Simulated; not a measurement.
**Charge state 0 of In_Al in AlN (P6_3mc)**

Wanted: the geometry of In_Al at charge 0 in AlN (P6_3mc), and the states that it brings. We take a cell of 72 host atoms with 1 Al taken out and 1 In put in.

Main program and level: unnamed code; plane-wave PAW DFT, r2SCAN; relaxation and single points of a defect supercell.

### Step 1. Starting point

The cell holds 72 atoms: 35 Al, 36 N and 1 In. Its edges and angles: a = 9.320 Å, b = 9.320 Å, c = 9.956 Å, α = 90.0°, β = 90.0°, γ = 120.0°. It derives from AlN (space group P6_3mc). Nearest the centre at fractional (0.444, 0.556, 0.500): In34 at 0.00 Å, N11 at 1.89 Å, N43 at 1.89 Å, N35 at 1.89 Å, N40 at 1.90 Å, Al9 at 3.07 Å, Al13 at 3.07 Å, Al41 at 3.07 Å.

Structure file:

```xyz
72
Lattice="9.3196 0.0000 0.0000 -4.6598 8.0710 0.0000 0.0000 0.0000 9.9565" Properties=species:S:1:pos:R:3 pbc="T T T"
Al    1.5533    0.8968    2.4852
Al    0.0000    1.7936    4.9743
N     1.5533    0.8968    4.3848
N     0.0000    1.7936    1.8957
Al    1.5533    0.8968    7.4634
Al    0.0000    1.7936    9.9525
N     1.5533    0.8968    9.3631
N     0.0000    1.7936    6.8739
Al    0.0000    3.5871    2.4852
Al   -1.5533    4.4839    4.9743
N     0.0000    3.5871    4.3848
N    -1.5533    4.4839    1.8957
Al    0.0000    3.5871    7.4634
Al   -1.5533    4.4839    9.9525
N     0.0000    3.5871    9.3631
N    -1.5533    4.4839    6.8739
Al   -1.5533    6.2774    2.4852
Al   -3.1065    7.1742    4.9743
N    -1.5533    6.2774    4.3848
N    -3.1065    7.1742    1.8957
Al   -1.5533    6.2774    7.4634
Al   -3.1065    7.1742    9.9525
N    -1.5533    6.2774    9.3631
N    -3.1065    7.1742    6.8739
Al    4.6598    0.8968    2.4852
Al    3.1065    1.7936    4.9743
N     4.6598    0.8968    4.3848
N     3.1065    1.7936    1.8957
Al    4.6598    0.8968    7.4634
Al    3.1065    1.7936    9.9525
N     4.6598    0.8968    9.3631
N     3.1065    1.7936    6.8739
Al    3.1065    3.5871    2.4852
In    1.5533    4.4839    4.9743
N     3.1065    3.5871    4.3848
N     1.5533    4.4839    1.8957
Al    3.1065    3.5871    7.4634
Al    1.5533    4.4839    9.9525
N     3.1065    3.5871    9.3631
N     1.5533    4.4839    6.8739
Al    1.5533    6.2774    2.4852
Al    0.0000    7.1742    4.9743
N     1.5533    6.2774    4.3848
N     0.0000    7.1742    1.8957
Al    1.5533    6.2774    7.4634
Al    0.0000    7.1742    9.9525
N     1.5533    6.2774    9.3631
N     0.0000    7.1742    6.8739
Al    7.7663    0.8968    2.4852
Al    6.2130    1.7936    4.9743
N     7.7663    0.8968    4.3848
N     6.2130    1.7936    1.8957
Al    7.7663    0.8968    7.4634
Al    6.2130    1.7936    9.9525
N     7.7663    0.8968    9.3631
N     6.2130    1.7936    6.8739
Al    6.2130    3.5871    2.4852
Al    4.6598    4.4839    4.9743
N     6.2130    3.5871    4.3848
N     4.6598    4.4839    1.8957
Al    6.2130    3.5871    7.4634
Al    4.6598    4.4839    9.9525
N     6.2130    3.5871    9.3631
N     4.6598    4.4839    6.8739
Al    4.6598    6.2774    2.4852
Al    3.1065    7.1742    4.9743
N     4.6598    6.2774    4.3848
N     3.1065    7.1742    1.8957
Al    4.6598    6.2774    7.4634
Al    3.1065    7.1742    9.9525
N     4.6598    6.2774    9.3631
N     3.1065    7.1742    6.8739
```

Screening for the image-charge correction: ε∞ = (4.49, 4.49, 4.72), ε0 = (8.15, 8.15, 9.65), computed on the host (DFPT, PBEsol, on the r2SCAN cell), and a cell off the functional's own equilibrium shifts the ionic part.

The cell's shortest repeat is 9.3 Å.

### Step 2. Geometry, r2SCAN

Random displacements of about 0.05 Å break the site symmetry at the start, so that the relaxation can reach a distorted minimum if there is one. Forces are taken at one point at (¼, ¼, ¼).

File q0.relax/input.yaml:

```yaml
crystal:
  lattice:
    - [9.31956554, 9.0e-08, 0.0]
    - [-4.65978284, 8.07098046, 0.0]
    - [0.0, 0.0, 9.95647772]
  atoms:
    - { symbol: Al, position: [0.22222222, 0.11111111, 0.24960167] }
    - { symbol: Al, position: [0.11111111, 0.22222222, 0.49960167] }
    - { symbol: "N", position: [0.22222222, 0.11111111, 0.44039833] }
    - { symbol: "N", position: [0.11111111, 0.22222222, 0.19039833] }
    - { symbol: Al, position: [0.22222222, 0.11111111, 0.74960167] }
    - { symbol: Al, position: [0.11111111, 0.22222222, 0.99960167] }
    - { symbol: "N", position: [0.22222222, 0.11111111, 0.94039833] }
    - { symbol: "N", position: [0.11111111, 0.22222222, 0.69039833] }
    - { symbol: Al, position: [0.22222222, 0.44444444, 0.24960167] }
    - { symbol: Al, position: [0.11111111, 0.55555556, 0.49960167] }
    - { symbol: "N", position: [0.22222222, 0.44444444, 0.44039833] }
    - { symbol: "N", position: [0.11111111, 0.55555556, 0.19039833] }
    - { symbol: Al, position: [0.22222222, 0.44444444, 0.74960167] }
    - { symbol: Al, position: [0.11111111, 0.55555556, 0.99960167] }
    - { symbol: "N", position: [0.22222222, 0.44444444, 0.94039833] }
    - { symbol: "N", position: [0.11111111, 0.55555556, 0.69039833] }
    - { symbol: Al, position: [0.22222222, 0.77777778, 0.24960167] }
    - { symbol: Al, position: [0.11111111, 0.88888889, 0.49960167] }
    - { symbol: "N", position: [0.22222222, 0.77777778, 0.44039833] }
    - { symbol: "N", position: [0.11111111, 0.88888889, 0.19039833] }
    - { symbol: Al, position: [0.22222222, 0.77777778, 0.74960167] }
    - { symbol: Al, position: [0.11111111, 0.88888889, 0.99960167] }
    - { symbol: "N", position: [0.22222222, 0.77777778, 0.94039833] }
    - { symbol: "N", position: [0.11111111, 0.88888889, 0.69039833] }
    - { symbol: Al, position: [0.55555556, 0.11111111, 0.24960167] }
    - { symbol: Al, position: [0.44444444, 0.22222222, 0.49960167] }
    - { symbol: "N", position: [0.55555556, 0.11111111, 0.44039833] }
    - { symbol: "N", position: [0.44444444, 0.22222222, 0.19039833] }
    - { symbol: Al, position: [0.55555556, 0.11111111, 0.74960167] }
    - { symbol: Al, position: [0.44444444, 0.22222222, 0.99960167] }
    - { symbol: "N", position: [0.55555556, 0.11111111, 0.94039833] }
    - { symbol: "N", position: [0.44444444, 0.22222222, 0.69039833] }
    - { symbol: Al, position: [0.55555556, 0.44444444, 0.24960167] }
    - { symbol: In, position: [0.44444444, 0.55555556, 0.49960167] }
    - { symbol: "N", position: [0.55555556, 0.44444444, 0.44039833] }
    - { symbol: "N", position: [0.44444444, 0.55555556, 0.19039833] }
    - { symbol: Al, position: [0.55555556, 0.44444444, 0.74960167] }
    - { symbol: Al, position: [0.44444444, 0.55555556, 0.99960167] }
    - { symbol: "N", position: [0.55555556, 0.44444444, 0.94039833] }
    - { symbol: "N", position: [0.44444444, 0.55555556, 0.69039833] }
    - { symbol: Al, position: [0.55555556, 0.77777778, 0.24960167] }
    - { symbol: Al, position: [0.44444444, 0.88888889, 0.49960167] }
    - { symbol: "N", position: [0.55555556, 0.77777778, 0.44039833] }
    - { symbol: "N", position: [0.44444444, 0.88888889, 0.19039833] }
    - { symbol: Al, position: [0.55555556, 0.77777778, 0.74960167] }
    - { symbol: Al, position: [0.44444444, 0.88888889, 0.99960167] }
    - { symbol: "N", position: [0.55555556, 0.77777778, 0.94039833] }
    - { symbol: "N", position: [0.44444444, 0.88888889, 0.69039833] }
    - { symbol: Al, position: [0.88888889, 0.11111111, 0.24960167] }
    - { symbol: Al, position: [0.77777778, 0.22222222, 0.49960167] }
    - { symbol: "N", position: [0.88888889, 0.11111111, 0.44039833] }
    - { symbol: "N", position: [0.77777778, 0.22222222, 0.19039833] }
    - { symbol: Al, position: [0.88888889, 0.11111111, 0.74960167] }
    - { symbol: Al, position: [0.77777778, 0.22222222, 0.99960167] }
    - { symbol: "N", position: [0.88888889, 0.11111111, 0.94039833] }
    - { symbol: "N", position: [0.77777778, 0.22222222, 0.69039833] }
    - { symbol: Al, position: [0.88888889, 0.44444444, 0.24960167] }
    - { symbol: Al, position: [0.77777778, 0.55555556, 0.49960167] }
    - { symbol: "N", position: [0.88888889, 0.44444444, 0.44039833] }
    - { symbol: "N", position: [0.77777778, 0.55555556, 0.19039833] }
    - { symbol: Al, position: [0.88888889, 0.44444444, 0.74960167] }
    - { symbol: Al, position: [0.77777778, 0.55555556, 0.99960167] }
    - { symbol: "N", position: [0.88888889, 0.44444444, 0.94039833] }
    - { symbol: "N", position: [0.77777778, 0.55555556, 0.69039833] }
    - { symbol: Al, position: [0.88888889, 0.77777778, 0.24960167] }
    - { symbol: Al, position: [0.77777778, 0.88888889, 0.49960167] }
    - { symbol: "N", position: [0.88888889, 0.77777778, 0.44039833] }
    - { symbol: "N", position: [0.77777778, 0.88888889, 0.19039833] }
    - { symbol: Al, position: [0.88888889, 0.77777778, 0.74960167] }
    - { symbol: Al, position: [0.77777778, 0.88888889, 0.99960167] }
    - { symbol: "N", position: [0.88888889, 0.77777778, 0.94039833] }
    - { symbol: "N", position: [0.77777778, 0.88888889, 0.69039833] }
  host:
    repeats: [3, 3, 2]
    atoms:
      - { symbol: Al, position: [0.66666667, 0.33333333, 0.49920333] }
      - { symbol: Al, position: [0.33333333, 0.66666667, 0.99920333] }
      - { symbol: "N", position: [0.66666667, 0.33333333, 0.88079667] }
      - { symbol: "N", position: [0.33333333, 0.66666667, 0.38079667] }
basis:
  ecutwfc: 500
  xc_grid: 2
hamiltonian:
  xc: r2scan
  pseudopotentials: { kind: paw, paw: { folder: soft_1 } }
kpoints:
  mp_grid: { grid: [1, 1, 1], shift: [0.25, 0.25, 0.25] }
scf:
  occupations: { method: fixed }
  max_iter: 60
output:
  forces: true
  charged_corrections:
    epsilon: [4.49, 4.49, 4.72]
    static_epsilon: [8.15, 8.15, 9.65]
    defect_position: [0.444444, 0.555556, 0.499602]
relax:
  f_tol: 0.02
  max_steps: 80
  random_displacement: { amplitude: 0.05, seed: 5755 }
checkpoint:
  write: "../q0.relax.run"
  compress: false
  write_wavefunctions: true
  write_every: 100000
```

Started as:

```bash
$ dft run input.yaml --threads 4 --pin off --max-ram 7536MiB --backend cpu --events-out ev --progress --plain --runs-dir out
```

Numbers of over 12 decimals in the logs are rounded to 6 here.

The program printed:

```text
[... repeated set-up lines and file paths are left out, and long positions are rounded to six places ...]
Engine: dft, aarch64-unknown-linux-gnu
Pseudopotentials: kind: paw
Pseudopotential: Al, paw, valence charge 3, recommended cutoff 500 eV (meta_gga), soft_1/Al.paw
Pseudopotential: N, paw, valence charge 5, recommended cutoff 500 eV (meta_gga), soft_1/N.paw
Pseudopotential: In, paw, valence charge 13, recommended cutoff 500 eV (meta_gga), soft_1/In.paw
Functional definition: r2SCAN
  parameter k0 = 0.174
  parameter k1 = 0.065
  parameter a1 = 4.9479
  exchange = r2scan_x(k0 = k0, k1 = k1, a1 = a1)
  correlation = r2scan_c
Crystal: 72 atoms, lattice volume = 748.907 Å³
Basis set: ecut = 500 eV, 18913 PW (Γ), exchange–correlation on 144×144×150 points (8 copies of the dense FFT grid, shifted against one another)
Bands: 221, of which v1, the nominal top of the filled ones, is band 149 counted from 1 (148 counted from 0)
Symmetry: 1 space group operations
k-points: 1
Non-local potential: Al, projectors of the file, l = 0: 2, l = 1: 2, l = 2: 1
Non-local potential: N, projectors of the file, l = 0: 2, l = 1: 2, l = 2: 1
Non-local potential: In, projectors of the file, l = 0: 2, l = 1: 2, l = 2: 2, l = 3: 1
PAW form: soft (Blöchl's): semilocal exchange-correlation on the pseudo side does not see the compensation charge
PAW frozen core: Al, regenerated for the run's functional (the file was generated under x = pbe(κ = 0.804, μ = 0.219515), c = pbe(β = 0.066725))
PAW frozen core: N, regenerated for the run's functional (the file was generated under x = pbe(κ = 0.804, μ = 0.219515), c = pbe(β = 0.066725))
PAW frozen core: In, regenerated for the run's functional (the file was generated under x = pbe(κ = 0.804, μ = 0.219515), c = pbe(β = 0.066725))
PAW one-centre angular grid: Al, 302 points (default); XC on 160 Gauss nodes
PAW one-centre angular grid: N, 302 points (default); XC on 160 Gauss nodes
PAW one-centre angular grid: In, 590 points (default); XC on 160 Gauss nodes
Initial density: superposition of atomic densities (chi_scale 0.1, normalization cell, long waves kept (reshape's long-wave potential 0.24 eV rms))
Initial wavefunctions: pseudopotential atomic-orbital guess
Functional: x = r2scan, c = r2scan; τ floored in thin density (d = 2e-4 eV/Å³)
SCF iter   1: F=—  HF=-38527.020324 eV  |F-HF|=—  |Δ(HF+E_count)|=         —  Δρ=1.35e-1  dr2=1.68e2  dr2_τ=1.97e1  ethr=3.10e-3  ⟨swp⟩=5.0  Hψ=759  notcnv=0  defer=66
preconditioner: auto → Resta (q_TF=auto, 2.340 Å⁻¹)  ε∞=3.3  [insulator: Δε(μ)=6.425 eV  Ē_g=15.567 eV  n_scr=162 (ndim 8)  ℏωp=23.4 eV  f_vac=0.000  ε∞_Penn≈3.3]
SCF iter   2: F=—  HF=-38485.604581 eV  |F-HF|=—  |Δ(HF+E_count)|=    4.14e1  Δρ=4.70e-2  dr2=1.16e1  dr2_τ=3.71e0  ethr=3.10e-3  ⟨swp⟩=4.0  Hψ=487  notcnv=0  defer=64
SCF iter   3: F=—  HF=-38489.368188 eV  |F-HF|=—  |Δ(HF+E_count)|=    3.76e0  Δρ=2.39e-2  dr2=2.82e0  dr2_τ=1.53e-1  ethr=3.10e-3  ⟨swp⟩=3.0  Hψ=274  notcnv=0  defer=68
SCF iter   4: F=—  HF=-38489.663876 eV  |F-HF|=—  |Δ(HF+E_count)|=   2.96e-1  Δρ=2.61e-3  dr2=4.15e-2  dr2_τ=5.54e-3  ethr=9.47e-4  ⟨swp⟩=3.0  Hψ=309  notcnv=0  defer=68
SCF iter   5: F=—  HF=-38489.659850 eV  |F-HF|=—  |Δ(HF+E_count)|=   4.03e-3  Δρ=8.51e-4  dr2=4.74e-3  dr2_τ=7.71e-4  ethr=1.39e-5  ⟨swp⟩=2.0  Hψ=356  notcnv=0  defer=69
SCF iter   6: F=—  HF=-38489.659154 eV  |F-HF|=—  |Δ(HF+E_count)|=   6.96e-4  Δρ=2.46e-4  dr2=4.64e-4  dr2_τ=5.15e-5  ethr=1.59e-6  ⟨swp⟩=2.0  Hψ=372  notcnv=0  defer=70
SCF iter   7: F=—  HF=-38489.659171 eV  |F-HF|=—  |Δ(HF+E_count)|=   1.74e-5  Δρ=6.24e-5  dr2=2.79e-5  dr2_τ=2.15e-6  ethr=1.56e-7  ⟨swp⟩=2.0  Hψ=306  notcnv=0  defer=70
SCF iter   8: F=-38489.659172 eV  HF=-38489.659173 eV  |F-HF|=8.44e-7  |Δ(HF+E_count)|=   1.94e-6  Δρ=1.72e-5  dr2=2.00e-6  dr2_τ=2.59e-7  ethr=3.36e-9  ⟨swp⟩=4.0  Hψ=631  notcnv=0
SCF 1 converged in 8 iterations: F = -38489.659172 eV  dr2 = 2.00e-6
  greatest PAW one-centre occupation: 0.986 electrons in one spin orbital (limit 2), on the In atom at site 33 (counted from 0), in its partial waves of l = 2
relax step   1: F+E_penalty+E_count = -38489.65917215 eV  Δ(F+E_penalty+E_count) = +0.000e0 eV  max|allowed force component| = 7.273e0 eV/Å  Δτ_max = 0.0000 Å  (8 SCF iters, dr2 threshold 1.00e-5 eV, accepted)
[... the SCF cycles and remarks between the steps are left out from here to the last step ...]
relax step   2: F+E_penalty+E_count = -38493.46712283 eV  Δ(F+E_penalty+E_count) = -3.808e0 eV  max|allowed force component| = 1.554e0 eV/Å  Δτ_max = 0.1754 Å  (6 SCF iters, dr2 threshold 1.00e-4 eV, accepted)
relax step   3: F+E_penalty+E_count = -38494.17093006 eV  Δ(F+E_penalty+E_count) = -7.038e-1 eV  max|allowed force component| = 1.753e-1 eV/Å  Δτ_max = 0.0639 Å  (6 SCF iters, dr2 threshold 1.00e-4 eV, accepted)
relax step   4: F+E_penalty+E_count = -38494.18428316 eV  Δ(F+E_penalty+E_count) = -1.335e-2 eV  max|allowed force component| = 4.160e-2 eV/Å  Δτ_max = 0.0101 Å  (5 SCF iters, dr2 threshold 1.92e-6 eV, accepted)
SCF iter   1: F=—  HF=-38494.185344 eV  |F-HF|=—  |Δ(HF+E_count)|=         —  Δρ=1.44e-4  dr2=2.29e-4  dr2_τ=4.08e-4  ethr=8.49e-7  ⟨swp⟩=4.0  Hψ=430  notcnv=0  defer=70
SCF iter   2: F=—  HF=-38494.185317 eV  |F-HF|=—  |Δ(HF+E_count)|=   2.64e-5  Δρ=7.63e-5  dr2=5.85e-5  dr2_τ=1.09e-6  ethr=7.68e-8  ⟨swp⟩=2.0  Hψ=341  notcnv=0  defer=63
SCF iter   3: F=—  HF=-38494.184792 eV  |F-HF|=—  |Δ(HF+E_count)|=   5.25e-4  Δρ=2.41e-5  dr2=3.63e-6  dr2_τ=6.57e-7  ethr=1.96e-8  ⟨swp⟩=2.0  Hψ=264  notcnv=0  defer=63
SCF iter   4: F=—  HF=-38494.184792 eV  |F-HF|=—  |Δ(HF+E_count)|=   1.68e-7  Δρ=7.32e-6  dr2=3.77e-7  dr2_τ=4.64e-8  ethr=1.22e-9  ⟨swp⟩=2.0  Hψ=305  notcnv=0  defer=63
SCF iter   5: F=-38494.184792 eV  HF=-38494.184792 eV  |F-HF|=4.95e-9  |Δ(HF+E_count)|=   6.27e-8  Δρ=2.06e-6  dr2=3.10e-8  dr2_τ=4.68e-9  ethr=3.36e-11  ⟨swp⟩=4.0  Hψ=551  notcnv=0
SCF 5 converged in 5 iterations: F = -38494.184792 eV  dr2 = 3.10e-8
relax step   5: F+E_penalty+E_count = -38494.18479182 eV  Δ(F+E_penalty+E_count) = -5.087e-4 eV  max|allowed force component| = 4.954e-3 eV/Å  Δτ_max = 0.0015 Å  (5 SCF iters, accepted)
NSCF: frozen V_eff on 1 k-points
the band table was solved once a step of the walk had ended and its energy, with any forces and stress, was formed, with the checks that follow a solve (1208 applications of the Hamiltonian). They found nothing against the state; [...]
iter 1 solved again at ethr=1.04e-11 eV; its pass at ethr=3.10e-3 eV (dr2=3.10e-8 eV) is discarded
SCF iter   1: F=—  HF=-38494.184792 eV  |F-HF|=—  |Δ(HF+E_count)|=         —  Δρ=2.05e-6  dr2=3.10e-8  dr2_τ=4.67e-9  ethr=1.04e-11  ⟨swp⟩=1.0  Hψ=617  notcnv=0
SCF iter   2: F=-38494.184792 eV  HF=-38494.184792 eV  |F-HF|=3.17e-9  |Δ(HF+E_count)|=   1.89e-9  Δρ=9.89e-7  dr2=7.05e-9  dr2_τ=6.37e-10  ethr=1.04e-11  ⟨swp⟩=3.0  Hψ=519  notcnv=0
SCF 6 converged in 2 iterations: F = -38494.184792 eV  dr2 = 7.05e-9
NSCF: frozen V_eff on 1 k-points
the band table was solved once a step of the walk had ended and its energy, with any forces and stress, was formed, with the checks that follow a solve (803 applications of the Hamiltonian). They found nothing against the state; [...]
SCF converged after 2 iterations
Free energy (F): -38494.184792 eV
Harris-Foulkes:  -38494.184792 eV  (|F-HF|=3.17e-9)
Internal energy: -38494.184792 eV  (E = F + TS)
E sigma→0 (E₀):  -38494.184792 eV
Fermi energy:    6.990043 eV
--- Per-component energies (eV) ---
  E_band       = 416.418505
  E_kinetic    = 5886.708570
  E_local      = -8972.066357  (includes V_loc(G=0)·N_el)
  E_nonlocal   = 1892.917145
  E_hartree    = 3432.123449
  E_xc         = -3566.159270
  E_vxc        = -4310.853253  (∫ρ·V_xc dr)
  E_paw        = -25544.639966  (= ΣΔE_a)
  E_vpaw       = -1175.928692  (= ΣTr[D̂ρ^β])
  E_aug_tail   = 0.000265  (compensation charges beyond the density's cutoff)
  E_vtau       = 231.393944  (kinetic-family band-sum trace: ∫τ·v_τ [+ j·A + Jᵃ·Aᵃ] dr)
  E_ewald      = -11620.866062
  E_core_change = -2.202567  (= ΣΔE_core)
  E_smearing   = -0.000000  (= −TS)
  E_closure    = 0.000000  (closes the sum)
  Σ components = -38494.184792   (vs F -38494.184792, Δ=0.00e0)
--- Forces (eV/Å), atoms counted from 1 ---
  atom   1  Al     0.00026694     0.00131760     0.00045373
  atom   2  Al    -0.00180774     0.00051650     0.00080587
  [... 6 atoms left out ...]
  atom   9  Al    -0.00203354    -0.00031484     0.00255614
  [... 1 atom left out ...]
  atom  11  N      0.00185952    -0.00000959    -0.00112017
  [... 1 atom left out ...]
  atom  13  Al     0.00059155     0.00265302     0.00170872
  [... 20 atoms left out ...]
  atom  34  In     0.00083392    -0.00230088     0.00203043
  atom  35  N     -0.00181320     0.00124183    -0.00119714
  [... 1 atom left out ...]
  atom  37  Al    -0.00010797     0.00264694     0.00069572
  [... 2 atoms left out ...]
  atom  40  N     -0.00062009     0.00063151    -0.00041461
  atom  41  Al    -0.00281156    -0.00242352     0.00242151
  [... 1 atom left out ...]
  atom  43  N      0.00055599     0.00060062    -0.00045141
  [... 1 atom left out ...]
  atom  45  Al     0.00092724     0.00065306    -0.00152884
  [... 27 atoms left out ...]
  max |Σ_I F_I| component: 1.97e-2 eV/Å
--- Band table (eV) ---
  k-point 0: bands = ["-8.5655", "-8.2675", "-8.2398", "-8.1292", [... 213 left out ...] "17.9911", "18.1139", "18.1620", "18.1930"]
--- Relaxed structure (5 steps of the walk, 5 accepted, 0 SCFs on fresh bases) ---
  F+E_penalty+E_count = -38494.18479182 eV   max|allowed force component| = 4.954e-3 eV/Å
  atoms:
    - { symbol: Al, position: [0.222459, 0.110310, 0.249188] }
    - { symbol: Al, position: [0.107736, 0.218574, 0.499299] }
    [... 6 atoms left out ...]
    - { symbol: Al, position: [0.218628, 0.441796, 0.245141] }
    [... 1 atom left out ...]
    - { symbol: N, position: [0.199717, 0.432312, 0.432859] }
    [... 1 atom left out ...]
    - { symbol: Al, position: [0.219656, 0.442379, 0.754887] }
    [... 20 atoms left out ...]
    - { symbol: In, position: [0.444276, 0.555491, 0.499462] }
    - { symbol: N, position: [0.566407, 0.433332, 0.432920] }
    [... 1 atom left out ...]
    - { symbol: Al, position: [0.557247, 0.442463, 0.754800] }
    [... 2 atoms left out ...]
    - { symbol: N, position: [0.444864, 0.554839, 0.711247] }
    - { symbol: Al, position: [0.557968, 0.781122, 0.245136] }
    [... 1 atom left out ...]
    - { symbol: N, position: [0.567431, 0.800015, 0.432843] }
    [... 1 atom left out ...]
    - { symbol: Al, position: [0.557325, 0.780061, 0.754897] }
    [... 27 atoms left out ...]
```

It took 62 s on 4 threads of Arm Neoverse V2, shared host; peak memory 1.6 GiB; 4 min of CPU time.

Relaxation path:

| step | energy less that of the first step (eV) | largest force component (eV/Å) |
| --- | --- | --- |
| 1 | 0.0000 | 7.2733 |
| 2 | -3.8080 | 1.5544 |
| 3 | -4.5118 | 0.1753 |
| 4 | -4.5251 | 0.0416 |
| 5 | -4.5256 | 0.0050 |

The atoms that moved most (Å, from the sites as typed, ahead of the random displacement, the mean shift of all atoms taken out):

| atom | dx | dy | dz | length |
| --- | --- | --- | --- | --- |
| N40 | 0.002 | -0.001 | 0.211 | 0.211 |
| N43 | 0.002 | 0.184 | -0.072 | 0.198 |
| N11 | -0.159 | -0.093 | -0.072 | 0.198 |
| N35 | 0.148 | -0.085 | -0.071 | 0.185 |
| Al45 | 0.001 | 0.023 | 0.056 | 0.060 |
| Al13 | -0.020 | -0.012 | 0.056 | 0.060 |
| Al37 | 0.020 | -0.011 | 0.055 | 0.059 |
| Al41 | 0.002 | 0.032 | -0.041 | 0.052 |

The largest force component ends at 0.0050 eV/Å, within the tolerance of 0.02 eV/Å. The energy fell by 4.53 eV, counted from the randomly displaced start.

Neighbours of In34 at the end:

| atom | distance (Å) |
| --- | --- |
| N35 | 2.080 |
| N43 | 2.082 |
| N11 | 2.082 |
| N40 | 2.109 |
| N36 | 3.062 |
| Al41 | 3.119 |
| Al9 | 3.119 |
| Al45 | 3.123 |
| Al13 | 3.123 |
| Al33 | 3.124 |
| Al37 | 3.129 |
| Al42 | 3.131 |
| Al10 | 3.131 |
| Al66 | 3.138 |
| Al2 | 3.138 |
| Al58 | 3.141 |

[end of part 1 of 2]

[Logs are printed without paths, hosts, clocks, repeated set-up lines and the standing remarks that a program may print on its own settings, such as how far it seeks lower states.]

[Hosts, paths, dates, database ids (printed as entryN), source tags and the programs' standing remarks are cut or masked in the printed files.]

[A defect's name tells the site on which it was built; relaxed atoms can leave that site.]

[For some hosts the program warned that the k-mesh of the response run may be too coarse for force constants and the static dielectric constant; such warnings are not shown here.]
